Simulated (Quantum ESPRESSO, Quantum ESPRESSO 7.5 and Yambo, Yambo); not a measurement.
## Beyond one shot: AlP (F-43m)

How far does self-consistency move the gap of AlP (F-43m)?

Method: PBE and many-body steps on it, plane waves, in Quantum ESPRESSO 7.5 and Yambo 5.3.0.

## Step 1: The structure

The structure is cubic, space group F-43m (No. 216). Conventional cell: a = 5.473 Å, b = 5.473 Å, c = 5.473 Å, α = 90.00°, β = 90.00°, γ = 90.00°. Nearest to Al lie 4 P at 2.37 Å. Nearest to P lie 4 Al at 2.37 Å. Farther neighbours are not listed.

The cell and positions are those that the Materials Project relaxed with its own functionals (PBE, PBE+U or r2SCAN), kept fixed.

## Step 2: Empty states on the mesh, 4×4×4 mesh, 174 bands

This step: Quantum ESPRESSO 7.5; DFT, PBE, plane waves, norm-conserving pseudopotentials.

The sums over transitions need many empty states on a uniform mesh; this step solves for them.

pw.in reads:

```
&control
  calculation = 'nscf'
  prefix = 'x'
  outdir = 'o'
  pseudo_dir = 'pseudo'
/
&system
  ibrav = 0
  nat = 2
  ntyp = 2
  ecutwfc = 36.0
  nbnd = 174
  force_symmorphic = .true.
/
&electrons
  conv_thr = 1e-9
  electron_maxstep = 80
  diago_full_acc = .true.
  diago_thr_init = 5e-6
/
ATOMIC_SPECIES
  Al 26.982 Al.upf
  P 30.974 P.upf
CELL_PARAMETERS angstrom
  -0.0000000000 2.7364837130 2.7364837130
  2.7364837130 -0.0000000000 2.7364837130
  2.7364837130 2.7364837130 -0.0000000000
ATOMIC_POSITIONS crystal
  Al 0.0000000000 0.0000000000 0.0000000000
  P 0.7500000000 0.7500000000 0.7500000000
K_POINTS automatic
  4 4 4 0 0 0
```

Launch:

```
$ OMP_NUM_THREADS=1 mpirun -n 4 pw.x -nk 4 -in pw.in > pw.out
```

Output:

```text
Program PWSCF v.7.5 starts

     This program is part of the open-source Quantum ESPRESSO suite
     for quantum simulation of materials; please cite
         "P. Giannozzi et al., J. Phys.:Condens. Matter 21 395502 (2009);
         "P. Giannozzi et al., J. Phys.:Condens. Matter 29 465901 (2017);
         "P. Giannozzi et al., J. Chem. Phys. 152 154105 (2020);
     in publications or presentations arising from this work. More details at

     Atomic positions and unit cell read from directory:
     o/x.save/

     Message from routine setup:
[...]
76.4817  76.7706  77.0773  77.0773  78.9532  78.9532  81.4360  81.4360
     [... 10 further rows ...]
   134.3458 134.3458 137.3920 137.8578 137.9380 137.9380 138.6722 140.9998
   141.9275 141.9275 142.5714 145.1536 145.1536 145.5009

          k = 0.3536 0.0000 0.0000 (   998 PWs)   bands (ev):

     [... further k-points ...]

     highest occupied, lowest unoccupied level (ev):     4.9687    6.5562

     XML data file, pseudopotentials, collected wavefunctions

=------------------------------------------------------------------------------=
   JOB DONE.
=------------------------------------------------------------------------------=
```

Elapsed: 4.7 s, on 4 MPI ranks of Arm Neoverse V1, shared host; peak memory 0.24 GiB; 18 s of CPU time.

Numbers from this step:

```
gap                                                           : 1.588 eV
k of the valence top                                          : 0, 0, 0
k of the conduction bottom                                    : 0, -0.5, -0.5
least direct gap                                              : 3.223 eV
k points computed                                             : 8
lowest point of the top converged band, above the valence top : 137.8456 eV
```

On this mesh the gap is 1.588 eV.

The density comes from a self-consistent run that is not shown.

## Step 3: Conversion and set-up

This step: Yambo 5.3.0; conversion and set-up on PBE, plane waves, norm-conserving pseudopotentials.

The states are converted to the many-body program's format and the q mesh is built.

Launch:

```
$ (cd o/x.save; p2y > p2y.log; mv SAVE ../..); yambo > setup.log
```

Output:

```text
 Yambo, version 5.3.0

 [02] CORE Variables Setup
 =========================

  [02.01] Unit cells
  ==================

  Cell kind             :  FCC
  Atoms in the cell     :  Al  P
  number of Al atoms    :  1
  number of P  atoms    :  1

  List of atomic masses
  Mass of Al    :  26.98200
  Mass of P     :  30.97400

  List of atomic coordinates    : [cc]
  Al1       :  0.000000  0.000000  0.000000  order 1
  P1       :  7.756807  7.756807  7.756807  order 2

  Alat factors          :  5.171205  5.171205  5.171205 [a.u.]
  Direct lattice volume :  276.5701 [a.u.]
[...]
==========================================

 IBZ Q-points                                      :   8
 BZ  Q-points                                      :   64

 K/Q-points units:
 rlu = crystal or reduced units; cc = cartesian coordinates; iku = interal k-units

 Q [1]          [rlu]:  0.000000  0.000000  0.000000
 Q [2]          [rlu]: -0.18140E-16 -0.18140E-16  0.25000
 Q [3]          [rlu]:  0.36281E-16  0.36281E-16 -0.50000
[...]
Q [7]          [rlu]: -0.49889E-16 -0.50000     -0.50000
 Q [8]          [rlu]:  0.250000 -0.500000 -0.250000

  [03.01] X indexes
  =================

   [03.01.01] Sigma indexes
   ========================

 [06] Game Over & Game summary
```

## Step 4: G0W0

Now the one-shot GW correction: screening in the RPA, then the self-energy of the levels asked for.

This step: G0W0 on PBE, plane waves, norm-conserving pseudopotentials.

gw1.in reads:

```
HF_and_locXC
gw0
dyson
ppa
em1d
rim_cut
RandQpts= 1000000
RandGvec= 1 RL
EXXRLvcs= 36 Ry
VXCRLvcs= 144 Ry
Chimod= "HARTREE"
% BndsRnXp
 1 | 174 |
%
NGsBlkXp= 15.5 Ry
% LongDrXp
 1 | 1 | 1 |
%
% GbndRnge
 1 | 174 |
%
DysSolver= "n"
ExtendOut
PPAPntXp= 27.21138 eV
% QPkrange
 1 | 1 | 3 | 6 |
 7 | 7 | 3 | 6 |
%
```

Launch:

```
$ OMP_NUM_THREADS=1 mpirun -n 4 yambo -F gw1.in -J gw1 -C gw1 > gw1.log
```

Output:

```text
 Yambo, version 5.3.0

 [02] CORE Variables Setup
 =========================

  [... cell, symmetries and grids as in the set-up ...]

  [02.05] Energies & Occupations
  ==============================

  [X] === General ===
  [X] Electronic Temperature                        :  0.000000  0.000000 [eV K]
  [X] Bosonic    Temperature                        :  0.000000  0.000000 [eV K]
  [X] Finite Temperature mode                       : no
  [X] El. density                                   :  0.19520E+24 [cm-3]
  [X] Fermi Level                                   :  4.968675 [eV]

  [X] === Gaps and Widths ===
  [X] Conduction Band Min                           :  1.587504 [eV]
  [X] Valence Band Max                              :  0.000000 [eV]
  [X] Filled Bands                                  :   4
  [X] Empty Bands                                   :    5  174
  [X] Direct Gap                                    :  3.223039 [eV]
  [X] Direct Gap localized at k                     :  1
  [X] Indirect Gap                                  :  1.587504 [eV]
  [X] Indirect Gap between kpts                     :   1   7
  [X] Last valence band width                       :  2.793078 [eV]
  [X] 1st conduction band width                     :  2.732310 [eV]

 [03] Transferred momenta grid and indexing
 ==========================================

 IBZ Q-points                                      :   8
 BZ  Q-points                                      :   64

 K/Q-points units:
 rlu = crystal or reduced units; cc = cartesian coordinates; iku = interal k-units

 Q [1]          [rlu]:  0.000000  0.000000  0.000000
 Q [2]          [rlu]: -0.18140E-16 -0.18140E-16  0.25000
 Q [3]          [rlu]:  0.36281E-16  0.36281E-16 -0.50000
 Q [4]          [rlu]:  0.24945E-16  0.25000      0.25000
 Q [5]          [rlu]:  0.27547E-16  0.25000      0.50000
 Q [6]          [rlu]:  0.85251E-17  0.25000     -0.25000
 Q [7]          [rlu]: -0.49889E-16 -0.50000     -0.50000
 Q [8]          [rlu]:  0.250000 -0.500000 -0.250000

 [04] Coloumb potential Random Integration (RIM)
 ===============================================

  [04.01] RIM initialization
  ==========================

  * Diagonal components only detected *

  8 x (sBL volume)        :  0.112110 [a.u.]
  sBZ random points       :  1000000
  Points outside the sBZ  :   7999624
  RL volume               :  0.896880 [a.u.]
  Integrated volume       :  0.896922 [a.u.]

  [04.02] RIM integrals
  =====================

  Gamma point sphere radius             :  0.087465 [a.u.]
  Points outside the sphere             :   799635
  [Int_sBZ(q=0) 1/q^2]*(Vol_sBZ)^(-1/3) =:  7.763403
                                 should be <:  7.795600

  Summary of Coulomb integrals for non-metallic bands |Q|[au] RIM/Bare

  Q [1] 0.100000E-4 0.995870 * Q [2] 0.263062 1.064252
  Q [4] 0.303758 1.062849 * Q [6] 0.429579 1.026105
  Q [5] 0.503726 1.018634 * Q [3] 0.526125 1.016899
  Q [7] 0.607517 1.013477 * Q [8] 0.679224 1.010478

 [05] Dipoles
 ============

  [05.01] Setup: observables and procedures
  =========================================

 [06] Dynamic Dielectric Matrix (PPA)
 ====================================

 [WR./gw1//ndb.pp]---------------------------------------------------------------
  Brillouin Zone Q/K grids (IBZ/BZ)                :    8   64    8   64
  RL vectors                                       :  1411 [WF]
  Coulomb cutoff potential                         : none
  Electronic Temperature                           :  0.000000 [K]
  Bosonic    Temperature                           :  0.000000 [K]
  PPA    diel. fun.  energies                      : Perdew, Burke & Ernzerhof(X)+Perdew, Burke & Ernzerhof(C)
  wavefunctions                                    : Perdew, Burke & Ernzerhof(X)+Perdew, Burke & Ernzerhof(C)
  Global Gauge                                     : length
  X matrix size                                    :   331
  X band range                                     :    1  174
  X e/h energy range                               : -1.000000 -1.000000 [eV]
  X Time ordering                                  : R
  X Hxc Kernel                                     : HARTREE
  X Drude frequency                                :  0.000000  0.000000
  X poles                                          :  100.0000 [o/o]
  RL vectors in the sum                            :  1411
  [r,Vnl] included                                 : yes
  Field direction                                  :  0.577350E-5  0.577350E-5  0.577350E-5
  BZ energy Double Grid                            : no
  BZ energy DbGd points                            : 0
  BZ Q point size factor                           : -1.000000
  X Optical Averaged directions                    : none

 [07] Local Exchange-Correlation + Non-Local Fock
 ================================================

 [VXC] Plane waves :   7991
 [EXS] Plane waves :  1037

 QP @ state[ 1 ] K range:  1  1
 QP @ state[ 1 ] b range:   3   6
 QP @ state[ 2 ] K range:   7   7
 QP @ state[ 2 ] b range:   3   6

 [xc] Functional : Perdew, Burke & Ernzerhof(X)+Perdew, Burke & Ernzerhof(C)
 [xc] LIBXC used to calculate xc functional
  PP Number of Atomic Species                      :  2
  NLCC RL compoments                               :   7991
  PP Number of Atomic Species                      :  2
  NLCC RL compoments                               :   7991

 [xc] E_xc :  -2.503454 [Ha]
      E_xc :  -5.006909 [Ry]

  Local XC kind (lXC) : Perdew, Burke & Ernzerhof(X)+Perdew, Burke & Ernzerhof(C)
  Non-Local XC kind (nlXC) : Hartree-Fock

  Corrections @ K [1] :  [eV]
 <3|nlXC|3> = -14.05255  0.33881E-17 <3|lXC|3> = -11.88841 -0.21389E-16
 <4|nlXC|4> = -14.05258 -0.13416E-16 <4|lXC|4> = -11.88841 -0.59005E-16
 <5|nlXC|5> = -5.535959  0.57290E-17 <5|lXC|5> = -10.04539  0.18882E-15
 <6|nlXC|6> = -4.936246  0.20172E-17 <6|lXC|6> = -9.510987  0.000000

  Corrections @ K [7] :  [eV]
 <3|nlXC|3> = -13.95446  0.41686E-17 <3|lXC|3> = -10.94731  0.47204E-16
 <4|nlXC|4> = -13.95443  0.51493E-17 <4|lXC|4> = -10.94731 -0.47204E-16
 <5|nlXC|5> = -4.516146 -0.28903E-17 <5|lXC|5> = -8.245039 -0.10031E-15
 <6|nlXC|6> = -4.985871  0.33394E-17 <6|lXC|6> = -8.972072 -0.35403E-16

 [08] Dyson equation: Newton solver
 ==================================

  [08.01] G0W0 (W PPA)
  ====================

  [  GW  ] Bands range     :    1  174
  [GW/PPA] G damping       :  0.100000 [eV]

  QP @ state[ 1 ] K range:  1  1
  QP @ state[ 1 ] b range:   3   6
  QP @ state[ 2 ] K range:   7   7
  QP @ state[ 2 ] b range:   3   6

   Sc/G bands                                       :    1  174
   Sc/G damping                                     :  0.100000 ev
   Sc bands terminator                              : no
   Sx RL components                                 :  1037

   QP @ state[ 1 ] K range                          :  1  1
   QP @ state[ 1 ] b range                          :   3   6
   QP @ state[ 2 ] K range                          :   7   7
   QP @ state[ 2 ] b range                          :   3   6
   GF energies kind                                 : Perdew, Burke & Ernzerhof(X)+Perdew, Burke & Ernzerhof(C)
   GF WF`s kind                                     : Perdew, Burke & Ernzerhof(X)+Perdew, Burke & Ernzerhof(C)
   Xs energies kind                                 : Perdew, Burke & Ernzerhof(X)+Perdew, Burke & Ernzerhof(C)
   Xs WF`s kind                                     : Perdew, Burke & Ernzerhof(X)+Perdew, Burke & Ernzerhof(C)

 [11] Game Over & Game summary
```

This step gave:

```yaml
g0w0_gap_on_the_points_computed: 2.427 eV
starting_gap_on_the_mesh: 1.588 eV
k_of_the_valence_top: 0, 0, 0
k_of_the_conduction_bottom: 0, -0.5, -0.5
least_direct_g0w0_gap_on_the_computed_points: 4.153 eV
z_at_the_valence_top: 0.7735
z_at_the_conduction_bottom: 0.8012
```

The gap on the mesh goes from 1.59 eV to 2.43 eV, a correction of +0.84 eV.

## Step 5: evGW0, cycle 1

This step: evGW0 on PBE, plane waves, norm-conserving pseudopotentials.

gw3.in, as its differences from gw1.in of step 4:

```diff
@@ -25,4 +25,4 @@
 % QPkrange
- 1 | 1 | 3 | 6 |
- 7 | 7 | 3 | 6 |
+ 1 | 8 | 1 | 8 |
 %
+GfnQPdb= "E < ./gw2/ndb.QP"
```

Launch:

```
$ OMP_NUM_THREADS=1 mpirun -n 4 yambo -F gw3.in -J gw3,gw1_W -C gw3 > gw3.log
```

Output:

```text
 Yambo, version 5.3.0

 [02] CORE Variables Setup
 =========================

  [... cell, symmetries and grids as in the set-up ...]

  [02.05] Energies & Occupations
  ==============================

  [X] === General ===
  [X] Electronic Temperature                        :  0.000000  0.000000 [eV K]
  [X] Bosonic    Temperature                        :  0.000000  0.000000 [eV K]
  [X] Finite Temperature mode                       : no
  [X] El. density                                   :  0.19520E+24 [cm-3]
  [X] Fermi Level                                   :  4.968675 [eV]

  [X] === Gaps and Widths ===
  [X] Conduction Band Min                           :  1.587504 [eV]
  [X] Valence Band Max                              :  0.000000 [eV]
  [X] Filled Bands                                  :   4
  [X] Empty Bands                                   :    5  174
  [X] Direct Gap                                    :  3.223039 [eV]
  [X] Direct Gap localized at k                     :  1
  [X] Indirect Gap                                  :  1.587504 [eV]
  [X] Indirect Gap between kpts                     :   1   7
  [X] Last valence band width                       :  2.793078 [eV]
  [X] 1st conduction band width                     :  2.732310 [eV]

 [03] Transferred momenta grid and indexing
 ==========================================

 IBZ Q-points                                      :   8
 BZ  Q-points                                      :   64

 K/Q-points units:
 rlu = crystal or reduced units; cc = cartesian coordinates; iku = interal k-units

 Q [1]          [rlu]:  0.000000  0.000000  0.000000
 Q [2]          [rlu]: -0.18140E-16 -0.18140E-16  0.25000
 Q [3]          [rlu]:  0.36281E-16  0.36281E-16 -0.50000
[...]
[G+QP] Direct Gap localized at k                  :  1
  [G+QP] Indirect Gap                               :  2.426784 [eV]
  [G+QP] Indirect Gap between kpts                  :   1   7
  [G+QP] Last valence band width                    :  2.858466 [eV]
  [G+QP] 1st conduction band width                  :  2.760439 [eV]

  [coarse-grid] Minimum Bare Gap        [ev]:  1.587504
  [coarse-grid] Minimum Gap Correction  [ev]:  0.839280

  Eqp @ K [1]
   -10.9647      0.00000    -0.589745E-5 -0.121690E-5   4.15265      5.56332      5.56320      5.56318
  Eqp @ K [2]
  -10.33672  -3.22305  -0.45628  -0.45612   4.25432   6.16249   6.16248   7.78172
  Eqp @ K [3]
  -9.496089 -5.620238 -0.799900 -0.799886  3.740790  5.849010  5.848941  8.980377
  Eqp @ K [4]
  -10.16666  -2.92058  -1.32778  -1.32760   3.77808   5.04325   8.07906   8.07936
  Eqp @ K [5]
  -9.217044 -4.984427 -2.705826 -1.605325  3.707557  6.267536  7.848290  8.144684
  [... 2 further k-points ...]
  Eqp @ K [8]
  -8.699715 -5.000401 -3.245519 -2.858467  5.187221  6.977827  7.119840  7.315264

 [07] Dipoles
 ============

  [07.01] Setup: observables and procedures
  =========================================

 [08] Dynamic Dielectric Matrix (PPA)
 ====================================

   Sc/G bands                                       :    1  174
   Sc/G damping                                     :  0.100000 ev
   Sc bands terminator                              : no
   Sx RL components                                 :  1037

   QP @ state[ 1 ] K range                          :   1   8
   QP @ state[ 1 ] b range                          :   1   8
   GF energies kind                                 : Perdew, Burke & Ernzerhof(X)+Perdew, Burke & Ernzerhof(C)+ E < ./gw2/ndb.QP + @E Fit
   GF WF`s kind                                     : Perdew, Burke & Ernzerhof(X)+Perdew, Burke & Ernzerhof(C)
   Xs energies kind                                 : Perdew, Burke & Ernzerhof(X)+Perdew, Burke & Ernzerhof(C)
   Xs WF`s kind                                     : Perdew, Burke & Ernzerhof(X)+Perdew, Burke & Ernzerhof(C)

 [13] Game Over & Game summary
```

This step gave:

```yaml
quasiparticle_gap_on_the_mesh: 2.516 eV
gap_of_the_density_functional_on_the_mesh: 1.588 eV
k_of_the_valence_top: 0, 0, 0
k_of_the_conduction_bottom: 0, -0.5, -0.5
least_direct_quasiparticle_gap_on_the_computed_points: 4.266 eV
z_at_the_valence_top: 0.7764
z_at_the_conduction_bottom: 0.8122
```

Against G0W0 in Yambo (4×4×4 mesh, 174 bands, screening to 210.9 eV, Godby-Needs plasmon pole), the gap moves by +0.090 eV.

The program's own table gives 2.674 eV, which is too large where the input levels are shifted: this version takes Σc at the unshifted level E₀, yet steps from the shifted one. The value above is the Newton step from E₀, E₀ + Z(Σc + Σx − Vxc), rebuilt from the printed columns.

## Step 6: evGW0, cycle 2

The corrected levels of the last cycle go back in.

gw4.in, as its differences from gw3.in of step 5:

```diff
@@ -27,2 +27,2 @@
 %
-GfnQPdb= "E < ./gw2/ndb.QP"
+GfnQPdb= "E < ./gw3_fix/ndb.QP"
```

Launch:

```
$ OMP_NUM_THREADS=1 mpirun -n 4 yambo -F gw4.in -J gw4,gw1_W -C gw4 > gw4.log
```

Output:

```text
 Yambo, version 5.3.0

 [02] CORE Variables Setup
 =========================

  [... cell, symmetries and grids as in the set-up ...]

  [02.05] Energies & Occupations
  ==============================

  [X] === General ===
  [X] Electronic Temperature                        :  0.000000  0.000000 [eV K]
  [X] Bosonic    Temperature                        :  0.000000  0.000000 [eV K]
  [X] Finite Temperature mode                       : no
  [X] El. density                                   :  0.19520E+24 [cm-3]
[...]
Sx RL components                                 :  1037

   QP @ state[ 1 ] K range                          :   1   8
   QP @ state[ 1 ] b range                          :   1   8
   GF energies kind                                 : Perdew, Burke & Ernzerhof(X)+Perdew, Burke & Ernzerhof(C)+ E < ./gw2/ndb.QP + @E Fit+ E < ./gw3_fix/
   GF WF`s kind                                     : Perdew, Burke & Ernzerhof(X)+Perdew, Burke & Ernzerhof(C)
   Xs energies kind                                 : Perdew, Burke & Ernzerhof(X)+Perdew, Burke & Ernzerhof(C)
   Xs WF`s kind                                     : Perdew, Burke & Ernzerhof(X)+Perdew, Burke & Ernzerhof(C)

 [13] Game Over & Game summary
```

Numbers from this step:

```
quasiparticle gap on the mesh                         : 2.525 eV
gap of the density functional on the mesh             : 1.588 eV
k of the valence top                                  : 0, 0, 0
k of the conduction bottom                            : 0, -0.5, -0.5
least direct quasiparticle gap on the computed points : 4.280 eV
```

Against the cycle before, the gap moves by +0.009 eV.

The program's own table gives 2.698 eV, which is too large where the input levels are shifted: this version takes Σc at the unshifted level E₀, yet steps from the shifted one. The value above is the Newton step from E₀, E₀ + Z(Σc + Σx − Vxc), rebuilt from the printed columns.

(Part 1 of 2 ends here.)

[Paths, hosts, dates, memory and timing lines, banners, echoed tables and standing remarks are left out of the program output.]

[Logs are printed without paths, hosts, clocks, repeated set-up lines and the standing remarks that a program may print on its own settings, such as how far it seeks lower states.]

[Runs of the session that timed out or met a known fault of the program may be left out.]

[Hosts, paths, dates, database ids (printed as entryN), source tags and the programs' standing remarks are cut or masked in the printed files.]
